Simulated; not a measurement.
# Na2WO4 (Fd-3m): Li_Na, q = −1

Wanted: the geometry of Li_Na at charge −1 in Na2WO4 (Fd-3m), and the states that it brings. We take a cell of 56 host atoms with 1 Na taken out and 1 Li put in.

Program: an electronic-structure code. Level of theory: plane-wave PAW DFT, PBEsol; relaxation and single points of a defect supercell at fixed charge in a uniform background. Results are calculated unless marked as measured.

This is a report of a sequence of runs, with most program output left out.

## Step 1: The starting structure

The cell holds 56 atoms: 15 Na, 1 Li, 8 W and 32 O. Cell: a = 9.109 Å, b = 9.109 Å, c = 9.109 Å, α = 90.0°, β = 90.0°, γ = 90.0°. It derives from Na2WO4 (space group Fd-3m). Nearest the centre at fractional (0.875, 0.375, 0.625): Li11 at 0.00 Å, O47 at 2.39 Å, O39 at 2.39 Å, O28 at 2.39 Å, O43 at 2.39 Å, O55 at 2.39 Å, O29 at 2.39 Å, Na3 at 3.22 Å. The cell carries charge −1.

Known beforehand: the electronic dielectric constant, 2.87, and the static one, 6.09, from a response run on this crystal (DFPT, PBEsol) at that run's own cell.

The cell's shortest repeat is 9.1 Å.

The total moment is held at 1 μB.

## Step 2: Geometry, PBEsol

Random displacements of about 0.05 Å break the site symmetry at the start, so that the relaxation can reach a distorted minimum if there is one. Forces are taken at the zone centre alone. The cell holds 1 electron more than the neutral one, with a uniform background that keeps it neutral on the whole. The electron count is odd, so at least one spin is unpaired; this run locks the moment at 1 μB.

File qm1_M1.relax_smeared/input.yaml:

```yaml
crystal:
  lattice:
    - [9.1091061, 0.0, 0.0]
    - [0.0, 9.1091061, 0.0]
    - [0.0, 0.0, 9.1091061]
  atoms:
    - { symbol: Na, position: [0.125, 0.375, 0.375] }
    - { symbol: Na, position: [0.125, 0.875, 0.875] }
    - { symbol: Na, position: [0.625, 0.375, 0.875] }
    - { symbol: Na, position: [0.625, 0.875, 0.375] }
    - { symbol: Na, position: [0.375, 0.125, 0.375] }
    - { symbol: Na, position: [0.375, 0.625, 0.875] }
    - { symbol: Na, position: [0.875, 0.125, 0.875] }
    - { symbol: Na, position: [0.875, 0.625, 0.375] }
[... 44 atom lines left out ...]
    - { symbol: O, position: [0.38671203, 0.38671203, 0.38671203] }
    - { symbol: O, position: [0.38671203, 0.88671203, 0.88671203] }
    - { symbol: O, position: [0.88671203, 0.38671203, 0.88671203] }
    - { symbol: O, position: [0.88671203, 0.88671203, 0.38671203] }
  supercell: [1, 1, 1]
  defects: [{ substitution: { at: 10, symbol: Li } }]
total_charge: -1
basis:
  ecutwfc: 420
  xc_grid: 2
hamiltonian:
  xc: pbesol
kpoints:
  mp_grid: { grid: [1, 1, 1] }
magnetization:
  spin_polarized: true
  initial_magnetization: 1
  spin_locking: { lock_magnetization: hard }
scf:
  occupations: { method: fermi_dirac, width: 0.01 }
  max_iter: 80
output:
  forces: true
  charged_corrections: { epsilon: 2.87, static_epsilon: 6.09 }
relax:
  f_tol: 0.01
  max_steps: 80
  random_displacement: { amplitude: 0.05, seed: 4223 }
checkpoint:
  write: "../qm1_M1.relax_smeared.run"
  compress: false
  write_wavefunctions: true
  write_every: 100000
```

Command:

```
> dft run input.yaml --threads 4 --pin off --max-ram 7536MiB --backend cpu --events-out ev --progress --plain --runs-dir out
```

Wall time 54 s (4 threads of Arm Neoverse V1, shared host); peak memory 1.5 GiB.

Relaxation path:

```csv
step,energy less that of the first step (eV),largest force component (eV/Å)
1,0.0000,4.0021
2,-1.0751,0.4725
3,-1.1582,0.0822
4,-1.1753,0.0140
5,-1.1757,0.0053
```

The atoms that moved most (Å, from the sites as typed, ahead of the random displacement, the mean shift of all atoms taken out):

```csv
atom,dx,dy,dz,length
O29,-0.110,-0.012,0.014,0.112
O55,0.017,0.009,-0.108,0.110
O43,0.018,0.106,-0.008,0.108
O28,-0.009,-0.099,0.018,0.101
O39,-0.010,-0.017,0.096,0.098
O47,0.090,0.014,-0.014,0.092
Li11,0.053,-0.019,0.033,0.066
W17,-0.046,0.014,-0.013,0.050
```

The largest force component ends at 0.0053 eV/Å, within the tolerance of 0.01 eV/Å. The energy fell by 1.18 eV, counted from the randomly displaced start.

Neighbours of Li11 at the end:

```csv
atom,distance (Å)
O29,2.224
O55,2.248
O43,2.264
O28,2.312
O39,2.329
O47,2.357
Na7,3.167
Na14,3.176
Na1,3.184
Na3,3.207
Na15,3.214
Na8,3.225
```

## Step 3: Levels and charges at this geometry

This run also reports how far each state near the gap is spread, and the spin density at the nuclei.

File qm1_M1.point/input.yaml:

```yaml
crystal:
  checkpoint: "../qm1_M1.relax_smeared.run"
  host: checkpoint
total_charge: -1
basis:
  ecutwfc: 420
  xc_grid: 2
hamiltonian:
  xc: pbesol
kpoints:
  mp_grid: { grid: [1, 1, 1] }
magnetization:
  spin_polarized: true
  initial_magnetization: 1
  spin_locking: { lock_magnetization: hard }
scf:
  occupations: { method: fermi_dirac, width: 0.01 }
  max_iter: 80
output:
  forces: true
  eigenvalues: true
  charged_corrections:
    epsilon: 2.87
    static_epsilon: 6.09
    defect_position: [0.875, 0.375, 0.625]
  eigenstates: { localisation: true }
  populations: true
  efg: {}
  band_densities: [{ bands: [v1, v1] }, { bands: [c1, c1] }]
  write_density: true
  write_potential: true
  volumetric_format: npy
  elf: true
checkpoint:
  read: "../qm1_M1.relax_smeared.run"
  write: "../qm1_M1.point.run"
  compress: false
  write_wavefunctions: false
  write_every: 100000
```

It took 16 s on 4 threads; peak memory 1.4 GiB.

From eigenstates.tsv, first k-point; energies on the run's zero. The participation number counts the atoms that a state is spread over, of 56; bands count from 0.

```csv
spin,band,energy (eV),occupation,participation,largest share on,share
down,215,4.185,1.00,21.9,O56,0.08
down,216,4.185,1.00,22.0,O32,0.09
down,217,4.229,1.00,16.1,O29,0.11
down,218,4.282,1.00,27.0,O36,0.05
down,219,4.283,1.00,25.6,O47,0.08
down,220,4.302,1.00,24.8,O47,0.05
down,221,9.239,0.00,53.6,W17,0.02
down,222,9.480,0.00,15.1,W22,0.14
down,223,9.481,0.00,14.4,W17,0.19
down,224,9.495,0.00,14.9,W23,0.19
down,225,9.495,0.00,14.3,W18,0.20
up,216,4.179,1.00,22.1,O32,0.09
up,217,4.222,1.00,16.2,O29,0.11
up,218,4.277,1.00,27.0,O36,0.05
up,219,4.279,1.00,25.7,O47,0.08
up,220,4.297,1.00,24.8,O47,0.05
up,221,9.127,1.00,53.6,W17,0.02
up,222,9.461,0.00,15.1,W22,0.15
up,223,9.462,0.00,14.4,W17,0.20
up,224,9.480,0.00,17.5,W23,0.16
up,225,9.480,0.00,16.6,W18,0.16
up,226,9.493,0.00,16.6,W19,0.13
```

Under PBEsol at the zone centre alone, the highest filled state is spin up, spread over 54 of 56 atoms, and the lowest empty one, 0.11 eV above it, is spin down, spread over 54 of 56 atoms.

Valence electrons by atom (Löwdin), nearest atoms first, with the excess over far atoms of the same element, which can also hold differences between inequivalent host sites (the log counts sites from 0):

```csv
atom,distance from the centre (Å),electrons,excess
Li11,0.07,2.301,-
O55,2.28,6.750,0.006
O29,2.28,6.752,0.009
O43,2.28,6.748,0.005
O28,2.29,6.744,0.001
O39,2.30,6.743,-0.001
O47,2.30,6.740,-0.003
Na3,3.19,8.296,0.003
```

The atoms' spheres hold 0.12 of the 1 μB, none over 0.01 μB.

Contact couplings A = (2/3) μ0 ge μB gN μN ρs / (2S h), for each element's most abundant magnetic isotope:

```csv
atom,isotope,distance from the centre (Å),contact spin density (e/Å³),A (MHz)
W17,183W,3.73,4.12,115.0
W22,183W,3.73,4.11,114.9
W21,183W,3.73,4.11,114.8
W20,183W,3.73,4.09,114.3
W19,183W,3.74,4.08,113.9
W24,183W,3.73,4.06,113.5
W18,183W,5.91,3.68,102.7
W23,183W,5.91,3.68,102.7
O56,17O,4.92,0.527,-47.3
O44,17O,4.91,0.527,-47.3
```

Spin density in the ac plane at fractional y = 0.375, through the centre, with atoms of Na and Li and O within 0.45 Å of it.

Values in units of 1e-3 e/Å³, 13 rows by 16 columns, each cell a mean:
```
 3.6  4.9  3.9  2.4  0.6  0.1  0.0  1.0  1.5  0.9  0.7  1.0  0.7  0.5  1.6  0.7
 2.6  5.6  6.1  4.0  0.7  7.8 -0.2  0.0  0.9  0.9  1.1  0.4  0.1  2.2  4.7 -0.5
 2.0  3.4  4.5  4.5  1.4  1.4 -0.5  0.6  1.2  0.6  0.4  0.7  0.6  0.0 -0.7  0.2
 1.0  0.0  0.3  1.6  3.7  3.3  2.7  2.3  1.2  0.1  0.1  0.6  1.0  0.7  0.5  1.0
 0.1 -0.8  6.9  0.8  3.5  5.6  5.5  3.9  0.7  4.1  2.4 -0.2  0.7  0.7  1.6  0.5
 0.5  0.2  1.2  0.4  2.5  4.1  4.8  4.6  1.3  1.8 -0.7 -0.1  0.9  0.7  0.7  0.8
 0.9  0.5  0.4  1.1  1.5  1.0  0.8  1.8  3.3  2.5  1.8  1.7  1.1  0.4  0.4  0.8
 0.6  0.4  0.8  0.8  0.6 -1.2  5.7  1.3  3.1  5.7  5.2  3.2  0.4 -1.0  1.2  0.0
 0.6  0.6  1.0  0.9  0.9 -0.3  2.2  0.4  2.1  4.7  5.8  4.5  0.8  3.2  4.3  0.0
 1.4  0.9  1.0  1.5  1.5  0.8  0.3  0.6  1.3  1.5  2.0  3.1  3.1  1.9  1.3  1.4
 0.8 -1.0 -0.5  0.6  1.1  0.6  0.5  0.6  0.3  1.0  6.5  0.8  3.0  5.3  4.8  3.0
 0.2  4.6  4.2 -0.1  0.5  0.6  1.0  0.6  0.4  0.0  0.5 -0.2  2.2  5.0  5.8  3.8
 1.7  1.2  0.8  0.5  0.8  0.5  0.6  1.4  1.5  0.8  0.3  0.9  2.0  3.0  3.9  3.9
```
Columns run along a (9.1 Å), rows up along c (9.1 Å). Atoms in or near the plane, at fractional coordinates: Na at (0.12, 0.38), Na at (0.63, 0.87), Na at (0.38, 0.12), Li at (0.88, 0.63), O at (0.12, 0.64), O at (0.64, 0.14), O at (0.36, 0.86), O at (0.86, 0.37), O at (0.11, 0.11), O at (0.62, 0.61), O at (0.39, 0.39), O at (0.89, 0.87).

Electrostatic potential energy in the ac plane at fractional y = 0.375, through the centre, with atoms of Na and Li and O within 0.45 Å of it. With pseudopotentials it is smooth inside the atoms' cores, unlike the true potential.

Values in eV, 13 rows by 16 columns, each cell a mean:
```
  1   6   9  11  10   3   4   9   7  -3  -8   5  10   4  -7   0
  8   8   9   8   3 -32 -29   6   5 -31 -42  -6   8 -16 -39  -9
 11  10   7   3   1 -12  -8  10   8  -4 -10   4   9   5  -4   8
 10   3  -3   1   1   6  10  11  10   8   7   9   9   5   3   8
  8 -26 -36  -2   7   8   9   9   8 -21 -28   3   7 -12 -24  -1
  9  -1  -6   8  10  10   8   4   3 -17 -21   6   9  -1  -8   4
  9   6   5   9  11   9   3   1  -1   5   9  11  11   9   8   9
  5 -24 -31  -1   9 -13 -36  -9   5   7   9  10   7 -22 -21   7
  5 -22 -29   0   9  -3 -19   2  10   9   8   6   2 -24 -21   7
 10   7   6   8   9   8   8   9  11  10   6   1   0   4   9  11
 10  -5  -3   9   6 -13 -21   2   9  -7 -27  -6   4   6   9  10
  1 -35 -30   6   4 -29 -39  -4   9 -10 -30  -4  10   9   8   7
  0  -4   1  10   9   3   0   6   9   9   7  10  11  10   7   2
```
Columns run along a (9.1 Å; values clipped at the 3rd and 97th percentile), rows up along c (9.1 Å). Atoms in or near the plane, at fractional coordinates: Na at (0.12, 0.38), Na at (0.63, 0.87), Na at (0.38, 0.12), Li at (0.88, 0.63), O at (0.12, 0.64), O at (0.64, 0.14), O at (0.36, 0.86), O at (0.86, 0.37), O at (0.11, 0.11), O at (0.62, 0.61), O at (0.39, 0.39), O at (0.89, 0.87).

ELF in the ac plane at fractional y = 0.375, through the centre, with atoms of Na and Li and O within 0.45 Å of it. It is the smooth field of the valence electrons, not physical close to the nuclei.

Ten even steps from '_' (0.15 × 1e-1) to '@' (9.88 × 1e-1), each cell a mean:
```
......::..____::==++++--..______....____..++****++::
::__________::**%%%%%%##==__::++++++::__--##%%####++
==..______..==####**##%%++__--++::====__==%%##++####
==..______..--####++##%%++__--++==++--__==%%##**####
..____..____::==####%%##==____--====..__--##%%%%##++
__..--==--....::==****==..________________--++++==..
..++####**--......::::..____--==++==--..____________
==####**##**--..__________--**%%%%%%##--____++**::__
++%%##==**##++..________..++####**##%%++__--@@@@**__
==##%%##%%##==..________..==####++##%%++__..%%%%==__
::++######++::____....____::++####%%**--______..____
__..........____::====::....::==**++--____..::::..__
____..::..____::**####**--......::..____--**####++::
__::++++++::__==%%##**##**::..________::**%%%%%%%%==
__==++::++==__==%%##==####==..______..==####++##%%++
__--++==++--__==%%%%##%%##--________..--**##**##%%++
____--==--____::**######==..____....__..--**####**--
________________....::::..__..--==--......--==++--__
..--++++==::______....______==**####++::........____
==##%%%%%%**..__==++++==__..**%%######==..________..
**%%****%%##::..++----++....##%%++++##**::________::
++##**++%%##::__++====++....**%%######++::________::
--**####%%**..__::====::____==######**--__________..
..--++**++::__________________..::::..____..::::....
```
Columns run along a (9.1 Å), rows up along c (9.1 Å). Atoms in or near the plane, at fractional coordinates: Na at (0.12, 0.38), Na at (0.63, 0.87), Na at (0.38, 0.12), Li at (0.88, 0.63), O at (0.12, 0.64), O at (0.64, 0.14), O at (0.36, 0.86), O at (0.86, 0.37), O at (0.11, 0.11), O at (0.62, 0.61), O at (0.39, 0.39), O at (0.89, 0.87).

## Step 4: A twin run

The first relaxation is repeated from another random start, with a change in its input.

File qm1_M1.try0/input.yaml:

```yaml
crystal:
  lattice:
    - [9.1091061, 0.0, 0.0]
    - [0.0, 9.1091061, 0.0]
    - [0.0, 0.0, 9.1091061]
  atoms:
    - { symbol: Na, position: [0.125, 0.375, 0.375] }
    - { symbol: Na, position: [0.125, 0.875, 0.875] }
    - { symbol: Na, position: [0.625, 0.375, 0.875] }
[... 3 atom lines left out ...]
    - { symbol: Na, position: [0.875, 0.125, 0.875] }
    - { symbol: Na, position: [0.875, 0.625, 0.375] }
[... 2 atom lines left out ...]
    - { symbol: Na, position: [0.875, 0.375, 0.625] }
[... 3 atom lines left out ...]
    - { symbol: Na, position: [0.625, 0.125, 0.625] }
[... 12 atom lines left out ...]
    - { symbol: O, position: [0.86328797, 0.63671203, 0.63671203] }
    - { symbol: O, position: [0.13671203, 0.36328797, 0.63671203] }
[... 9 atom lines left out ...]
    - { symbol: O, position: [0.86328797, 0.36328797, 0.36328797] }
[... 3 atom lines left out ...]
    - { symbol: O, position: [0.88671203, 0.11328797, 0.61328797] }
[... 3 atom lines left out ...]
    - { symbol: O, position: [0.61328797, 0.38671203, 0.61328797] }
[... 7 atom lines left out ...]
    - { symbol: O, position: [0.88671203, 0.38671203, 0.88671203] }
    - { symbol: O, position: [0.88671203, 0.88671203, 0.38671203] }
  supercell: [1, 1, 1]
  defects: [{ substitution: { at: 10, symbol: Li } }]
total_charge: -1
basis:
  ecutwfc: 420
  xc_grid: 2
hamiltonian:
  xc: pbesol
kpoints:
  mp_grid: { grid: [1, 1, 1] }
magnetization:
  spin_polarized: true
  initial_magnetization: 1
  spin_locking: { lock_magnetization: hard }
scf:
  occupations: { method: fermi_dirac, width: 0.01 }
  max_iter: 80
output:
  forces: true
  charged_corrections:
    epsilon: 2.87
    static_epsilon: 6.09
    defect_position: [0.875, 0.375, 0.625]
relax:
  f_tol: 0.01
  max_steps: 40
  random_displacement: { amplitude: 0.1, seed: 4323 }
```

The job ended after 75 s (4 threads; peak memory 1.5 GiB; 4.8 min of CPU time).

The change under test: another random start. Keys that steer the run, such as step limits, occupations and the start, can differ too, as the input shows.

Relaxation path:

```csv
step,energy less that of the first step (eV),largest force component (eV/Å)
1,0.0000,11.1849
2,-4.9996,1.5706
3,-5.3569,0.2660
4,-5.4629,0.0654
5,-5.4667,0.0349
6,-5.4674,0.0168
7,-5.4676,0.0065
```

The atoms that moved most (Å, from the sites as typed, ahead of the random displacement, the mean shift of all atoms taken out):

```csv
atom,dx,dy,dz,length
O28,-0.016,-0.112,0.010,0.113
O47,0.111,0.016,-0.010,0.113
O55,0.008,0.019,-0.104,0.106
O39,-0.019,-0.008,0.102,0.104
O43,0.012,0.091,-0.016,0.093
O29,-0.090,-0.011,0.016,0.092
Li11,-0.055,0.059,0.006,0.081
W20,0.013,-0.047,-0.014,0.051
```

With the change (another random start) the relaxation ends 0.000 eV below the first, level with it.

From the caveats of place-levels on the PBEsol run of this state at the zone centre alone, each cut to its opening words:

- charge −1 (1 μB): it parts from the run at its places by a charge that spreads by about 4 Å along one vector (1.6 Å or more is wide), by its potential at epsilon 2.87, taken for [...]
- charge −1 (1 μB): its only k-point is the zone centre, where a defect's energies can be off by tenths of an eV or more
- charge −1 (1 μB): flagged: stability check not made

The relaxation ends 98 meV an atom lower than the displaced start, with a largest force component of 0.0065 eV/Å.

## Step 5: Summary of results

- charge: −1
- total moment: 1.00 μB, locked in the input
- energy gained in the first finished relaxation of this state as set up: 1.18 eV, from the randomly displaced start
- largest displacement from the ideal sites: 0.11 Å
- neighbours of Li11: O 2.22, O 2.25, O 2.26, O 2.31, O 2.33, O 2.36 Å
- move of Li11 off its site: 0.07 Å
- highest filled state at the first k-point: spin up, spread over 54 of 56 atoms
- lowest empty state at the first k-point: 0.11 eV above it, spin down, spread over 54 of 56 atoms

At charge −1 the cell relaxes by 1.18 eV from its start (a figure that depends in part on that start) in its first finished relaxation; after the last one (PBEsol) atoms stand up to 0.11 Å from the ideal sites; at the first k-point the highest filled state is spread over 54 of 56 atoms and the lowest empty one lies 0.11 eV above it. place-levels (PBEsol) holds charge −1 at 1 μB. The energy fell by 1.176 eV from the randomly displaced start; against the sites as typed, O29 ends farthest off, by 0.11 Å, once the mean shift is taken out. Against a neutral run at the same places, place-levels reads the difference in charge as wide (4.03 Å where it is widest against the cell, wide from 1.58 Å); the carrier so read can be that of either run. Under PBEsol the spin or a carrier reads as spread out; as far as it is, those hyperfine couplings shrink as the cell grows and aren't those of a centre alone. With the change (another random start) the relaxation ends 0.000 eV below the first, level with it. What this leaves open: sampling at the zone centre alone can move energies of charged and open-shell states by tenths of an eV or more in cells of this size; PBEsol makes the gap too small and tends to spread out bound carriers; spin–orbit coupling, which can matter with heavy atoms, is left out.

[Logs are printed without paths, hosts, clocks, repeated set-up lines and the standing remarks that a program may print on its own settings, such as how far it seeks lower states.]

[Hosts, paths, dates, database ids (printed as entryN), source tags and the programs' standing remarks are cut or masked in the printed files.]

[A defect's name tells the site on which it was built; relaxed atoms can leave that site.]

[For some hosts the program warned that the k-mesh of the response run may be too coarse for force constants and the static dielectric constant; such warnings are not shown here.]
